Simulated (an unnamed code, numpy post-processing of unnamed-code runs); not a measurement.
# Pisarenko plot of n-type 3R-MoS₂ at 300 K: slope, density-of-states mass and Seebeck coefficient at two heavier dopings

## Problem

A Pisarenko plot shows the Seebeck coefficient against the logarithm of the carrier density. Thermoelectric work uses it to obtain an effective mass from a few samples and to estimate |S| at dopings not yet made. Here it is applied to electrons in 3R-MoS₂, the rhombohedral stacking (space group R3m) of a layered semiconductor better known in its 2H form.

The Seebeck values were computed from the Boltzmann equation with a constant relaxation time, on PBEsol bands. Starting structures of one or more of the runs came from the Crystallography Open Database. The bands are held rigid, the dopants are fully ionised, phonon drag is omitted, and S is the mean of the tensor's diagonal. Its negative sign is dropped.

At 1×10¹⁸, 3×10¹⁸, 1×10¹⁹ and 3×10¹⁹ cm⁻³ the computed |S| is 596.1, 501.6, 398.6 and 305.8 µV/K. Two heavier dopings are withheld.

| quantity | symbol | value | unit | origin |
| --- | --- | --- | --- | --- |
| temperature | T | 300 | K | setting of the series |
| first withheld doping | n_1^* | 1.0×10²⁰ | cm⁻³ | setting of the series |
| second withheld doping | n_2^* | 3.0×10²⁰ | cm⁻³ | setting of the series |
| ∣S∣ at the lightest fitted doping, 1×10¹⁸ cm⁻³ | ∣S_0∣ | 596.1 | µV/K | computed [1] |

[1] Computed: unnamed-code runs, post-processed, DFT PBEsol, scalar-relativistic, plane waves, PAW.

Constants: k_B = 8.6173×10⁻⁵ eV/K; m_0 = 9.1094×10⁻³¹ kg; h = 6.6261×10⁻³⁴ J s; k_B = 1.3806×10⁻²³ J/K.

1. Derive |S| for a parabolic band, its non-degenerate limit and the first degeneracy correction.
2. Fit a straight line to the four values and compare its slope with the theoretical one.
3. Find the density-of-states mass.
4. Predict |S| at the withheld dopings with the line and with the corrected formula, and test the correction at the heavier doping against the full Fermi integrals.

## From the Boltzmann equation to Fermi integrals

With f the Fermi function and μ the Fermi level,

|S| = (1/eT) ∫ Σ(E)(E − μ)(−∂f/∂E) dE / ∫ Σ(E)(−∂f/∂E) dE

where Σ is the relaxation time × squared velocity × density of states. Measured from a parabolic band edge, the squared velocity grows as E and the density of states as E^(1/2). With constant relaxation time, Σ ∝ E^(3/2). The directional masses enter only the prefactor, which cancels, so such a band has an isotropic S even in a layered crystal.

Set ε = E/k_BT, η = μ/k_BT and F_j(η) = ∫₀^∞ ε^j dε/(exp(ε − η) + 1). Integration by parts gives

∫₀^∞ ε^p (−∂f/∂ε) dε = p F_{p−1}(η)

With p = 5/2 above and p = 3/2 below,

|S| = (k_B/e) [(5/3) F_{3/2}(η)/F_{1/2}(η) − η]

The density of states, both spins included, is 4π(2m_d)^(3/2) E^(1/2)/h³. Integrated with f, it gives

n = N (2/√π) F_{1/2}(η), N = 2(2π m_d k_BT/h²)^(3/2)

## The non-degenerate line and its first correction

Let z = exp(η). For small z,

f = z exp(−ε) − z² exp(−2ε) + …

F_j = Γ(j+1) [z − z²/2^(j+1) + …]

The first term alone gives F_{3/2}/F_{1/2} = 3/2 and n = Nz, hence

|S| = (k_B/e) [5/2 − ln(n/N)]

This is a straight line in ln n with slope −k_B/e, whatever the mass.

To the next order, with x = n/N,

x = z − z²/2^(3/2), so η = ln x + x/√8

(5/3) F_{3/2}/F_{1/2} = (5/2)(1 + x/2^(5/2))

|S| = (k_B/e) [5/2 − ln x + c x]

c = 5/2^(7/2) − 1/√8 = 1/2^(7/2) = 0.0884

The correction is positive: |S| falls more slowly than the line as the electron gas becomes degenerate.

## Slope of the fitted line

Let X = ln(n/10¹⁸ cm⁻³). Least squares needs the deviations from the means.

Fitted rows, X = ln(n/10¹⁸ cm⁻³); u = X less its mean, w = |S| less its mean; the sums of the last two columns are S_xx and S_xy (computed: unnamed-code runs, post-processed, DFT PBEsol, scalar-relativistic, plane waves, PAW):

| n (cm⁻³) | X | ∣S∣ (µV/K) | u | w | u² | u·w |
| --- | --- | --- | --- | --- | --- | --- |
| 1×10¹⁸ | 0.000 | 596.1 | −1.7007 | 145.57 | 2.8924 | −247.57 |
| 3×10¹⁸ | 1.099 | 501.6 | −0.6017 | 51.07 | 0.3620 | −30.73 |
| 1×10¹⁹ | 2.303 | 398.6 | 0.6023 | −51.93 | 0.3628 | −31.28 |
| 3×10¹⁹ | 3.401 | 305.8 | 1.7003 | −144.73 | 2.8910 | −246.08 |
| sum | 6.803 | 1802.1 |  |  | 6.5082 | −555.66 |
| mean | 1.7007 | 450.53 |  |  |  |  |

b = S_xy/S_xx = −555.66/6.5082 = −85.38 µV/K

a = 450.53 − (−85.38) × 1.7007 = 595.74 µV/K

Residuals of the line, |S| less (intercept + slope × X) (arithmetic):

| X | ∣S∣ | line | residual |
| --- | --- | --- | --- |
| 0.000 | 596.1 | 595.74 | 0.36 |
| 1.099 | 501.6 | 501.91 | −0.31 |
| 2.303 | 398.6 | 399.11 | −0.51 |
| 3.401 | 305.8 | 305.36 | 0.44 |

The scatter is the root of the sum of squared residuals divided by 4 − 2 = 2:

s = 0.58 µV/K

The theoretical slope has the size

k_B/e = 8.6173×10⁻⁵ V/K × 10⁶ µV/V = 86.17 µV/K

The residuals are positive at both ends and negative between, which is the curvature expected from the term c x. At the heaviest fitted doping this term adds about 3 µV/K. Spread over an X range of 3.4, that flattens the line by somewhat less than 1 µV/K per unit of X, enough to explain the difference in slope.

## Density-of-states mass

The intercept would give N, but it carries a trace of the curvature. The lightest fitted row is closer to the limit law:

N = 10¹⁸ cm⁻³ × exp(596.1/86.17 − 2.5) = 8.29×10¹⁹ cm⁻³

Solving the definition of N for the mass, with 1 cm⁻³ = 10⁶ m⁻³,

m_d = (N/2)^(2/3) h²/(2πk_BT)

m_d/m₀ = (8.29×10¹⁹ × 10⁶/2)^(2/3) × (6.6261×10⁻³⁴)² / (2π × 1.3806×10⁻²³ × 300) / (9.1094×10⁻³¹) = 2.22

This mass counts all valleys together; it is not the mass of an electron in one valley.

Mass that the same recipe gives from each fitted row (a rise at the heaviest rows holds the degeneracy that the recipe omits) (arithmetic):

| n (cm⁻³) | m_d (m₀) |
| --- | --- |
| 1×10¹⁸ | 2.22 |
| 3×10¹⁸ | 2.22 |
| 1×10¹⁹ | 2.23 |
| 3×10¹⁹ | 2.27 |

The rise at the heaviest row is an artefact of the limit law. Leaving out c x ≈ 0.03 raises the inferred N by 3 % and the mass, which goes as N^(2/3), by 2 %.

## The two withheld dopings

At n₁∗ = 1.0×10²⁰ cm⁻³ the line gives

|S₁|_line = 595.74 − 85.38 × ln(1.0×10²⁰/10¹⁸) = 202.6 µV/K

and the corrected formula

|S₁|_corr = 86.17 × [2.5 − ln(1.0×10²⁰/8.29×10¹⁹) + 0.0884 × 1.0×10²⁰/8.29×10¹⁹] = 208.5 µV/K

At n₂∗ = 3.0×10²⁰ cm⁻³,

x₂ = 3.0×10²⁰/8.29×10¹⁹ = 3.62

|S₂|_line = 595.74 − 85.38 × ln(3.0×10²⁰/10¹⁸) = 109 µV/K

|S₂|_corr = 86.17 × (2.5 − ln 3.62 + 0.0884 × 3.62) = 132 µV/K

An expansion for small x has no clear warrant at this value, so the full integrals are needed. The reduced Fermi level is the root of

(2/√π) F_{1/2}(η₂) = 3.62

The substitution ε = u² makes the integrand smooth. Simpson's rule from u = 0 to 5 in steps of 0.1, with bisection in η, gives η₂ = 2.51.

Fermi integrals at that η (arithmetic):

| j | F_j(η) |
| --- | --- |
| 1/2 | 3.211 |
| 3/2 | 7.717 |

|S₂|_par = 86.17 × [(5/3) × 7.717/3.211 − 2.51] = 129 µV/K

| step | symbol | value | unit |
| --- | --- | --- | --- |
| slope | b | −85.38 | µV/K |
| intercept, ∣S∣ at 10¹⁸ cm⁻³ on the line | a | 595.74 | µV/K |
| scatter about the line | s | 0.58 | µV/K |
| k_B/e | k_B/e | 86.17 | µV/K |
| effective density of states from that row, where the limit law holds best | N | 8.29×10¹⁹ | cm⁻³ |
| density-of-states mass, all valleys together | m_d | 2.22 | m₀ |
| predicted ∣S∣ at the first withheld doping, fitted line | ∣S_1∣_line | 202.6 | µV/K |
| the same with the degeneracy term | ∣S_1∣_corr | 208.5 | µV/K |
| n/N at the second withheld doping | x_2 | 3.62 | – |
| predicted ∣S∣ there, fitted line | ∣S_2∣_line | 109 | µV/K |
| the same with the degeneracy term | ∣S_2∣_corr | 132 | µV/K |
| reduced Fermi level of a parabolic band there | η_2 | 2.51 | – |
| ∣S∣ of a parabolic band with the full integrals | ∣S_2∣_par | 129 | µV/K |

## What the withheld values show

The references are the withheld Boltzmann calculations on the same PBEsol bands, not measurements. They test the parabolic band and the expansion, but not the constant relaxation time, which both sides share.

| quantity | model | reference value | unit | model less reference |
| --- | --- | --- | --- | --- |
| ∣S∣ at 1×10²⁰ cm⁻³, fitted line | 202.6 | 208.4 (a) | µV/K | −5.8 (−2.8 %) |
| the same, with the degeneracy term | 208.5 | 208.4 (a) | µV/K | +0.10 (+0.0 %) |
| ∣S∣ at 3×10²⁰ cm⁻³, fitted line | 109 | 131 (a) | µV/K | −22.0 (−16.8 %) |
| the same, with the degeneracy term | 132 | 131 (a) | µV/K | +1.0 (+0.8 %) |
| the same, parabolic band with the full integrals | 129 | 131 (a) | µV/K | −2.0 (−1.5 %) |
| size of the slope: k_B/e against the fitted one | 86.17 | 85.38 (b) | µV/K | +0.79 (+0.9 %) |
| density-of-states mass, against the value from the integrated density of states at 300 K | 2.22 | 2.17 (c) | m₀ | +0.050 (+2.3 %) |

(a) Full calculation of the withheld doping, by unnamed-code runs, post-processed, DFT PBEsol, scalar-relativistic, plane waves, PAW.

(b) The fit above.

(c) Full calculation, as in [1].

At the first withheld doping the corrected formula agrees within rounding, and the line's shortfall is degeneracy. At the second, degeneracy accounts for 20 of the 22 µV/K that the line misses. The corrected formula comes closer there than the full integrals only because two errors cancel: cutting the series adds 3 µV/K, while the parabolic band itself is 2 µV/K low.

The mass from |S| is slightly above that from state counting. Since m_d varies as exp(2e|S|/3k_B), the difference corresponds to about 3 µV/K, or a mean transport energy some 0.03 k_BT above the parabolic 5/2 k_BT. A slight departure from a parabola or a further band nearby could cause this; the numbers here do not separate the two.

## Where the formulas stop

Further members of the series, neither fitted nor withheld (lighter or heavier dopings) (computed: unnamed-code runs, post-processed, DFT PBEsol, scalar-relativistic, plane waves, PAW):

| n (cm⁻³) | ∣S∣ (µV/K) |
| --- | --- |
| 1×10¹⁷ | 794.5 |
| 1×10²¹ | 75.9 |

From 10¹⁷ to 10¹⁸ cm⁻³ the computed |S| falls by about 200 µV/K, as the universal slope requires, (k_B/e) ln 10. From 10²⁰ to 10²¹ cm⁻³ it falls by only about 130 µV/K. The fitted line reaches zero near 10²¹ cm⁻³, and the corrected formula turns upward at x = 1/c, near 9×10²⁰ cm⁻³. Neither should be used there.

A parabolic band does neither. For large η only energies near the Fermi level count, and expanding Σ about it gives

|S| → (k_B/e)(π²/3)(3/2)/η = (k_B/e) π²/(2η)

Since n ∝ η^(3/2) in this limit, |S| falls as n^(−2/3).

For a real crystal, two omissions can matter more than the misses above:

- **Scattering.** A relaxation time varying as ε^r changes the constant 5/2 to 5/2 + r. Acoustic phonons (r = −1/2) give 2, lowering the line by about 40 µV/K; ionised impurities (r = 3/2) give 4, raising it by about 130 µV/K. The non-degenerate slope stays the same.
- **Spin–orbit coupling.** The scalar-relativistic bands omit it, while R3m has no inversion centre and allows the two spin states of a valley to split. A splitting well above k_BT would halve N and lower |S| by (k_B/e) ln 2, about 60 µV/K. For equivalent valleys of unchanged mass this is the largest effect the splitting can have in the non-degenerate range; it is not an estimate for 3R-MoS₂.

## A neighbouring quantity

The same law gives the temperature dependence of |S| at fixed light doping. Because N grows as T^(3/2), |S| should rise linearly with the logarithm of temperature, with a slope of three halves of k_B/e. At 10¹⁸ cm⁻³ the full calculation on the same bands shows a rise roughly 15 % steeper when the temperature is doubled from 300 K, so a single parabolic band no longer suffices once electrons occupy higher states.

Measured cost of this study's runs, whether or not they are used above (unnamed code, PBEsol, MoS2, 3 atoms, k-mesh 12×12×12, cutoff 420 eV), all on 2 threads of Intel Xeon Platinum 8375C at 2.90GHz (Ice Lake), shared host:

| run | dense mesh | runs | wall time |
| --- | --- | --- | --- |
| cell relaxation | – | 2 | 17 to 62 s each |
| SCF, dense-mesh levels and bands, from a saved state | 18×18×18 | 1 | 27 s |
